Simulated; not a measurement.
# Magnetic state of hypothetical EuMnB2 from several starts

A self-consistent run ends on one state, which hangs on the start. Several orders of hypothetical EuMnB2 are therefore started and their energies compared.

Main program and level: unnamed code; PBE with U = 6 eV on Eu f; plane-wave spin-polarised DFT, collinear, default PAW files, relaxation of atoms and cell.

## 1. Set-up

Symmetry: Amm2, No. 38, orthorhombic system. Conventional cell: a = 3.739 Å, b = 4.602 Å, c = 6.162 Å, α = 90.00°, β = 90.00°, γ = 90.00°. Nearest to Eu lie 8 B at 2.73 to 2.75 Å and 6 Mn at 3.02 to 3.05 Å. Nearest to Mn lie 4 B at 1.99 to 2.03 Å and 6 Eu at 3.02 to 3.05 Å. B has 1 B at 1.41 Å and 2 Mn at 1.99 to 2.03 Å and 4 Eu at 2.73 to 2.75 Å nearest. invented: GdCoC2 (Amm2) with B for C, Mn for Co, Eu for Gd. Farther neighbours are not listed.

## 2. A first, coarse relaxation

Lattice and positions are set free, within the symmetry that the program keeps.

Input file input.yaml:

```yaml
crystal:
  lattice:
    - [3.738858, 0.0, 0.0]
    - [0.0, 2.300887, 3.080946]
    - [0.0, -2.300887, 3.080946]
  atoms:
    - { symbol: Eu, position: [0.0, 0.00388472, 0.00388472], spin: 7.0 }
    - { symbol: Mn, position: [0.5, 0.38828412, 0.38828412], spin: 3.5 }
    - { symbol: B, position: [0.5, 0.84968538, 0.54313322] }
    - { symbol: B, position: [0.5, 0.54313322, 0.84968538] }
magnetization:
  spin_polarized: true
kpoints:
  mp_grid: { grid: [8, 8, 8] }
hamiltonian:
  xc: pbe
  hubbard:
    sites: [{ species: Eu, l: f, u_eff: 6.0 }]
    projectors: ortho-atomic
scf:
  occupations: { method: fermi_dirac, width: 0.05 }
  lower_state_search: "off"
relax:
  adjacent_minimum: "off"
  f_tol: 0.05
  max_steps: 40
  cell: { stress_tol: 0.5 }
```

On the command line:

```console
$ dft run input.yaml --threads 2 --pin off --max-ram 5120MiB --backend cpu --events-out ev --progress --plain --runs-dir out
```

Numbers of over 12 decimals in the logs are rounded to 6 here.

Log:

```text
Engine: dft, aarch64-unknown-linux-gnu
Pseudopotentials: kind: paw
Pseudopotential: Eu, paw, valence charge 17, recommended cutoff 420 eV (normal), Eu.paw
Pseudopotential: Mn, paw, valence charge 15, recommended cutoff 420 eV (normal), Mn.paw
Pseudopotential: B, paw, valence charge 3, recommended cutoff 420 eV (normal), B.paw
Functional definition: PBE
  parameter kappa = 0.804
  parameter beta = 0.066725
  exchange = pbe_x(kappa = kappa, mu = beta*pi^2/3)
  correlation = pbe_c(beta = beta)
Crystal: 4 atoms, lattice volume = 53.009 Å³
Basis set: ecut = 420 eV, 1025 PW (Γ), exchange–correlation on 50×54×54 points (8 copies of the dense FFT grid, shifted against one another)
Bands: 30, of which v1, the nominal top of the filled ones, is band 19 counted from 1 (18 counted from 0)
Symmetry: 4 space group operations
Space group: Amm2 (ITA 38), of the structure as read, at distance tolerance 3.8e-5 Å
Magnetic group: BNS 38.187 (UNI 285), of the structure as read, at distance tolerance 3.8e-5 Å
k-points: 105 of 512 (time reversal used)
Non-local potential: Eu, projectors of the file, l = 0: 3, l = 1: 2, l = 2: 2, l = 3: 3
Non-local potential: Mn, projectors of the file, l = 0: 3, l = 1: 2, l = 2: 3, l = 3: 1
Non-local potential: B, projectors of the file, l = 0: 2, l = 1: 2, l = 2: 1
PAW form: soft (Blöchl's): semilocal exchange-correlation on the pseudo side does not see the compensation charge
PAW one-centre angular grid: Eu, 590 points (default); XC on 64 Gauss nodes
PAW one-centre angular grid: Mn, 590 points (default); XC on 64 Gauss nodes
PAW one-centre angular grid: B, 110 points (default); XC on 64 Gauss nodes
Initial density: superposition of atomic densities (chi_scale 0.1, normalization cell)
Starting moments: Σ|m| = 10.5 μB on 2 of 4 sites
Initial wavefunctions: pseudopotential atomic-orbital guess
Functional: x = pbe(κ = 0.804, μ = 0.219515), c = pbe(β = 0.066725)
SCF iter   1: F=—  HF=-12975.202648 eV  |F-HF|=—  |Δ(HF+E_count)|=         —  Δρ=2.76e-1 (↑2.76e-1 ↓2.23e-1)  dr2=1.58e1  dr2_m=2.80e1  M=10.363 μB ∫|m|=10.495 μB  β_m=0.30  ethr=3.10e-3  ⟨swp⟩=5.9  Hψ=24211  notcnv=0
preconditioner: auto → Kerker (q_TF=auto, 2.581 Å⁻¹)  [metal: Δε(μ)=0.019 eV  Ē_g=11.337 eV  σ=0.050 eV  W_gap=0.10  n_scr=16 (ndim 8)  ℏωp=27.0 eV  f_vac=0.000  D(μ)=2.37/eV (n_scr^D=22)]
spin=Collinear: Kerker preconditioning applied to the charge; magnetization (m = ρ↑ − ρ↓) channel mixes plain (no charge-response kernel on spin).
SCF iter   2: F=—  HF=-12974.628731 eV  |F-HF|=—  |Δ(HF+E_count)|=   5.74e-1  Δρ=1.62e-1 (↑1.44e-1 ↓1.62e-1)  dr2=6.31e0  dr2_m=1.05e1  M=9.657 μB ∫|m|=9.819 μB  β_m=0.30  ethr=3.10e-3  ⟨swp⟩=3.3  Hψ=15063  notcnv=0  defer=244
SCF iter   3: F=—  HF=-12974.683112 eV  |F-HF|=—  |Δ(HF+E_count)|=   5.44e-2  Δρ=1.49e-1 (↑1.49e-1 ↓1.10e-1)  dr2=3.22e0  dr2_m=7.81e0  M=10.070 μB ∫|m|=10.235 μB  β_m=0.30  ethr=3.10e-3  ⟨swp⟩=3.1  Hψ=12591  notcnv=0  defer=245
SCF iter   4: F=—  HF=-12974.345698 eV  |F-HF|=—  |Δ(HF+E_count)|=   3.37e-1  Δρ=8.75e-2 (↑6.47e-2 ↓8.75e-2)  dr2=7.86e-1  dr2_m=2.75e0  M=9.357 μB ∫|m|=9.589 μB  β_m=0.30  ethr=3.10e-3  ⟨swp⟩=3.3  Hψ=15123  notcnv=0  defer=303
SCF iter   5: F=—  HF=-12974.467793 eV  |F-HF|=—  |Δ(HF+E_count)|=   1.22e-1  Δρ=6.54e-2 (↑6.54e-2 ↓6.00e-2)  dr2=9.50e-2  dr2_m=1.89e0  M=9.490 μB ∫|m|=9.723 μB  β_m=0.30  ethr=2.07e-3  ⟨swp⟩=2.4  Hψ=9325  notcnv=0  defer=320
SCF iter   6: F=—  HF=-12974.559105 eV  |F-HF|=—  |Δ(HF+E_count)|=   9.13e-2  Δρ=4.42e-2 (↑4.42e-2 ↓4.27e-2)  dr2=2.96e-2  dr2_m=9.12e-1  M=9.460 μB ∫|m|=9.699 μB  β_m=0.30  ethr=2.50e-4  ⟨swp⟩=3.4  Hψ=12939  notcnv=0  defer=323
[...]
relax step   2: F+E_penalty+E_count = -12975.52840001 eV  Δ(F+E_penalty+E_count) = -8.285e-1 eV  max|allowed force component| = 2.573e0 eV/Å  Δτ_max = 0.0310 Å  P = +11.012 GPa  Ω = 58.280 Å³  energy of the carried Pulay correction = -5.226e-3 eV  (14 SCF iters, dr2 threshold 4.00e-7 eV, accepted)
[...]
relax step   4: F+E_penalty+E_count = -12975.82533905 eV  Δ(F+E_penalty+E_count) = -3.262e-2 eV  max|allowed force component| = 1.587e-1 eV/Å  Δτ_max = 0.0309 Å  P = +0.532 GPa  Ω = 64.110 Å³  energy of the carried Pulay correction = -1.046e-2 eV  (11 SCF iters, dr2 threshold 4.00e-7 eV, accepted)
[...]
relax step   6: F+E_penalty+E_count = -12975.83001536 eV  Δ(F+E_penalty+E_count) = -2.341e-3 eV  max|allowed force component| = 2.670e-2 eV/Å  Δτ_max = 0.0156 Å  P = -0.096 GPa  Ω = 64.199 Å³  energy of the carried Pulay correction = -1.054e-2 eV  (7 SCF iters, dr2 threshold 4.00e-7 eV, accepted)
[...]
relax step   8: F+E_penalty+E_count = -12975.85270816 eV  Δ(F+E_penalty+E_count) = -1.287e-3 eV  max|allowed force component| = 1.895e-2 eV/Å  Δτ_max = 0.0031 Å  P = +0.077 GPa  Ω = 64.527 Å³  energy of the carried Pulay correction = -2.867e-4 eV  (9 SCF iters, dr2 threshold 4.00e-7 eV, accepted)
[...]
relax step   9: F+E_penalty+E_count = -12975.85301232 eV  Δ(F+E_penalty+E_count) = -3.042e-4 eV  max|allowed force component| = 1.894e-2 eV/Å  Δτ_max = 0.0000 Å  P = +0.074 GPa  Ω = 64.527 Å³  stress off target by 1.84e-1 GPa  SCF on the basis re-selected at this cell (its energy is not comparable with the rows above)  (5 SCF iters)
basis re-selected at this cell: Δ(F+E_penalty+E_count) = -3.042e-4 eV, ΔP = -0.003 GPa vs the last step (what re-selecting the basis moved, of the pressure what is left beyond the Pulay correction that the steps carried, after the strain that the cell walked since its last selection, with what the two solves' SCF thresholds leave and, on support functions, any second-order correction that the steps lacked; it is no m [...]
SCF converged after 5 iterations
Magnetization: 9.0464 μB (23.5232 up, 14.4768 down)
Absolute magnetization: 9.5931 μB (∫|ρ↑−ρ↓|, with the PAW one-centre terms)
Spin contamination: 0.2007 ħ² per cell (⟨S²⟩ above its minimum at these occupations)
Per-site moments (μB) at R_I (Å): [(6.780620, 1.203706), (1.872400, 0.829348), (-0.070538, 0.689536), (-0.070538, 0.689536)]
Free energy (F): -12975.853012 eV
Harris-Foulkes:  -12975.853012 eV  (|F-HF|=1.87e-10)
Internal energy: -12975.819026 eV  (E = F + TS)
E sigma→0 (E₀):  -12975.836019 eV
Entropy (-TS):   -0.033987 eV (-8.497 meV/atom)
Fermi energy:    10.510767 eV
--- Per-component energies (eV) ---
  E_band       = -276.584709
  E_kinetic    = 749.018080
  E_local      = -4347.229404  (includes V_loc(G=0)·N_el)
  E_nonlocal   = 740.835725
  E_hartree    = 1774.482836
  E_xc         = -354.067394
  E_vxc        = -423.171932  (∫ρ·V_xc dr)
  E_hubbard    = 0.382661  (on-site DFT+U / exact-exchange correction)
  E_vhub       = -19.906914  (the Hubbard potential's part of the band-sum identity)
  E_paw        = -7844.814926  (= ΣΔE_a)
  E_vpaw       = -525.095197  (= ΣTr[D̂ρ^β])
  E_aug_tail   = -0.000015  (compensation charges beyond the density's cutoff)
  E_ewald      = -3694.426589
  E_smearing   = -0.033987  (= −TS)
  E_closure    = 0.000000  (closes the sum)
  Σ components = -12975.853012   (vs F -12975.853012, Δ=0.00e0)
--- Forces (eV/Å), atoms counted from 1 ---
  atom   1  Eu     0.00000000     0.00000000    -0.00537488
  atom   2  Mn     0.00000000     0.00000000     0.01893566
  atom   3  B      0.00000000    -0.01308213    -0.00678075
  atom   4  B      0.00000000     0.01308213    -0.00678075
  max |Σ_I F_I| component: 7.26e-7 eV/Å
--- Stress (GPa, compression-positive) ---
        0.184121       0.000000       0.000000
        0.000000       0.046023       0.000000
        0.000000       0.000000      -0.007880
  P = ⅓ Tr σ = 0.0741 GPa (0.741 kbar)
Occupation matrices written to <dir>
--- Relaxed structure (7 steps of the walk, 7 accepted, 2 SCFs on fresh bases) ---
  F+E_penalty+E_count = -12975.85301232 eV   max|allowed force component| = 1.894e-2 eV/Å   (the final SCF, on the basis selected at the relaxed cell)
  cell:  # Å, volume = 64.5271 Å³
    - [4.228884, 0.0, 0.0]
    - [0.0, 2.427622, 3.142719]
    - [0.0, -2.427622, 3.142719]
  atoms:
    - { symbol: Eu, position: [0, -0.009344, -0.009344] }
    - { symbol: Mn, position: [0.5, 0.395042, 0.395042] }
    - { symbol: B, position: [0.5, 0.871789, 0.527500] }
    - { symbol: B, position: [0.5, 0.527500, 0.871789] }
```

Wall time 5.3 min (2 threads of Arm Neoverse V1, shared host); peak memory 0.76 GiB; 9.8 min of CPU time.

The steps of the relaxation:

```tsv
step	energy less that of the first step (eV)	largest force component (eV/Å)	pressure (GPa)	volume (Å³)
1	0.0000	5.9927	26.16	53.01
2	-0.8285	2.5727	11.01	58.28
3	-1.0928	0.8459	2.26	63.16
4	-1.1255	0.1587	0.53	64.11
5	-1.1278	0.0906	-0.23	64.17
6	-1.1301	0.0267	-0.10	64.20
7*	-1.1515	0.0254	0.24	64.20
8	-1.1528	0.0189	0.08	64.53
9*	-1.1531	0.0189	0.07	64.53
```

Relaxation steps marked * repeat the geometry before them on a plane-wave basis chosen anew for their cell, so energy and pressure can jump there.

Forces are held to the 4 operations that the run works with; a distortion that breaks them can't arise in this run.

```tsv
cell as run	before	after	change
a (Å)	3.739	4.229	+13.1 %
b (Å)	3.845	3.971	+3.3 %
c (Å)	3.845	3.971	+3.3 %
α (°)	73.51	75.37	+2.5 %
volume (Å³/atom)	13.25	16.13	+21.7 %
```

The atoms that moved most (Å, as changes of fractional coordinates times the final cell):

```tsv
atom	dx	dy	dz	length
B4	0.000	-0.092	0.020	0.094
B3	0.000	0.092	0.020	0.094
Eu1	0.000	0.000	-0.083	0.083
Mn2	0.000	0.000	0.042	0.042
```

The relaxed structure:

```xyz
4
Lattice="4.2289 0.0000 0.0000 0.0000 2.4276 3.1427 0.0000 -2.4276 3.1427" Properties=species:S:1:pos:R:3 pbc="T T T"
Eu    0.0000    0.0000   -0.0587
Mn    2.1144    0.0000    2.4830
B     2.1144    0.8358    4.3976
B     2.1144   -0.8358    4.3976
```

The relaxation ends with a largest force component of 0.019 eV/Å and a pressure of 0.07 GPa.

## 3. Relaxing the structure

This relaxation starts from the cell in which the run before ended, with a plane-wave basis chosen for that cell.

input.yaml, the sections that differ from step 2:

```yaml
crystal:
  lattice:
    - [4.22888373, 0.0, 0.0]
    - [0.0, 2.42762231, 3.14271884]
    - [0.0, -2.42762231, 3.14271884]
  atoms:
    - { symbol: Eu, position: [0.0, 0.990656, 0.990656], spin: 7.0 }
    - { symbol: Mn, position: [0.5, 0.39504244, 0.39504244], spin: 3.5 }
    - { symbol: B, position: [0.5, 0.87178859, 0.52750041] }
    - { symbol: B, position: [0.5, 0.52750041, 0.87178859] }
kpoints:
  mp_grid: { grid: [10, 12, 12] }
relax:
  adjacent_minimum: "off"
  f_tol: 0.01
  max_steps: 60
  cell: {}
# magnetization, hamiltonian, scf: as in step 2
```

Log:

```text
[...]
Crystal: 4 atoms, lattice volume = 64.527 Å³
Basis set: ecut = 420 eV, 1253 PW (Γ), exchange–correlation on 60×54×54 points (8 copies of the dense FFT grid, shifted against one another)
Bands: 30, of which v1, the nominal top of the filled ones, is band 19 counted from 1 (18 counted from 0)
Symmetry: 4 space group operations
[...]
k-points: 258 of 1440 (time reversal used)
[...]
Starting moments: Σ|m| = 10.5 μB on 2 of 4 sites
[...]
SCF iter   1: F=—  HF=-12975.116330 eV  |F-HF|=—  |Δ(HF+E_count)|=         —  Δρ=2.57e-1 (↑2.57e-1 ↓1.98e-1)  dr2=9.24e0  dr2_m=2.96e1  M=10.294 μB ∫|m|=10.521 μB  β_m=0.30  ethr=3.10e-3  ⟨swp⟩=5.9  Hψ=58099  notcnv=0
[...]
SCF iter  21: F=-12975.854459 eV  HF=-12975.854459 eV  |F-HF|=2.95e-8  |Δ(HF+E_count)|=   7.97e-8  Δρ=5.95e-6 (↑5.95e-6 ↓3.27e-6)  dr2=4.55e-8  dr2_m=3.63e-9  M=9.038 μB ∫|m|=9.595 μB  ethr=2.63e-10  ⟨swp⟩=3.4  Hψ=58149  notcnv=0
SCF 1 converged in 21 iterations: F = -12975.854459 eV  dr2 = 4.55e-8
[...]
relax step   1: F+E_penalty+E_count = -12975.85445929 eV  Δ(F+E_penalty+E_count) = +0.000e0 eV  max|allowed force component| = 1.870e-2 eV/Å  Δτ_max = 0.0000 Å  P = +0.089 GPa  Ω = 64.527 Å³  (21 SCF iters, dr2 threshold 1.00e-7 eV, accepted)
[...]
relax step   2: F+E_penalty+E_count = -12975.85431916 eV  Δ(F+E_penalty+E_count) = +1.401e-4 eV  max|allowed force component| = 1.414e-2 eV/Å  Δτ_max = 0.0062 Å  P = -0.083 GPa  Ω = 64.760 Å³  energy of the carried Pulay correction = -2.066e-4 eV  (9 SCF iters, dr2 threshold 1.03e-7 eV, accepted)
[...]
relax step   4: F+E_penalty+E_count = -12975.85458356 eV  Δ(F+E_penalty+E_count) = -1.398e-4 eV  max|allowed force component| = 6.282e-3 eV/Å  Δτ_max = 0.0000 Å  P = -0.017 GPa  Ω = 64.683 Å³  stress off target by 3.22e-2 GPa  SCF on the basis re-selected at this cell (its energy is not comparable with the rows above)  (7 SCF iters)
[...]
SCF converged after 7 iterations
Magnetization: 9.0477 μB (23.5238 up, 14.4762 down)
Absolute magnetization: 9.6028 μB (∫|ρ↑−ρ↓|, with the PAW one-centre terms)
[...]
Per-site moments (μB) at R_I (Å): [(6.782314, 1.204314), (1.876795, 0.829394), (-0.071269, 0.689265), (-0.071269, 0.689265)]
Free energy (F): -12975.854584 eV
[...]
Internal energy: -12975.822323 eV  (E = F + TS)
E sigma→0 (E₀):  -12975.838453 eV
Entropy (-TS):   -0.032261 eV (-8.065 meV/atom)
Fermi energy:    10.482364 eV
[...]
--- Forces (eV/Å), atoms counted from 1 ---
  atom   1  Eu    -0.00000000     0.00000000    -0.00044350
  atom   2  Mn     0.00000000     0.00000000     0.00102863
  atom   3  B     -0.00000000    -0.00628235    -0.00029262
  atom   4  B      0.00000000     0.00628235    -0.00029262
  max |Σ_I F_I| component: 1.13e-7 eV/Å
--- Stress (GPa, compression-positive) ---
       -0.006732      -0.000000       0.000000
       -0.000000      -0.032222       0.000000
        0.000000       0.000000      -0.012879
  P = ⅓ Tr σ = -0.0173 GPa (-0.173 kbar)
Occupation matrices written to <dir>
--- Relaxed structure (3 steps of the walk, 3 accepted, 1 SCFs on fresh bases) ---
[...]
cell:  # Å, volume = 64.6834 Å³
    - [4.239460, 0, 0]
    - [0, 2.427690, 3.142380]
    - [0, -2.427690, 3.142380]
  atoms:
    - { symbol: Eu, position: [0, 0.990255, 0.990255] }
    - { symbol: Mn, position: [0.5, 0.395155, 0.395155] }
    - { symbol: B, position: [0.5, 0.871860, 0.527717] }
    - { symbol: B, position: [0.5, 0.527717, 0.871860] }
```

Run time: 6.3 min. Hardware: 2 threads; peak memory 1.3 GiB; 12 min of CPU time.

The steps of the relaxation:

```tsv
step	energy less that of the first step (eV)	largest force component (eV/Å)	pressure (GPa)	volume (Å³)
1	0.0000	0.0187	0.09	64.53
2	0.0001	0.0141	-0.08	64.76
3	0.0000	0.0062	-0.02	64.68
4*	-0.0001	0.0063	-0.02	64.68
```

Relaxation steps marked * repeat the geometry before them on a plane-wave basis chosen anew for their cell, so energy and pressure can jump there.

The run keeps the 4 symmetry operations that it works with, so distortions that break them were not tested.

```tsv
conventional cell, symmetrised	before	after	change
a (Å)	4.229	4.239	+0.3 %
b (Å)	4.855	4.855	+0.0 %
c (Å)	6.285	6.285	-0.0 %
volume (Å³/atom)	16.13	16.17	+0.2 %
```

The cell grew by 0.2 % in volume.

[end of part 1 of 2]

[Logs and program files are shortened in this print: banners, set-up blocks, solver, clock and traceback lines can be left out without a mark of their own.]

[Logs are printed without paths, hosts, clocks, repeated set-up lines and the standing remarks that a program may print on its own settings, such as how far it seeks lower states.]

[Hosts, paths, dates, database ids (printed as entryN), source tags and the programs' standing remarks are cut or masked in the printed files.]

[Where a cell is said to come from a database of computed structures, the database is the Materials Project.]
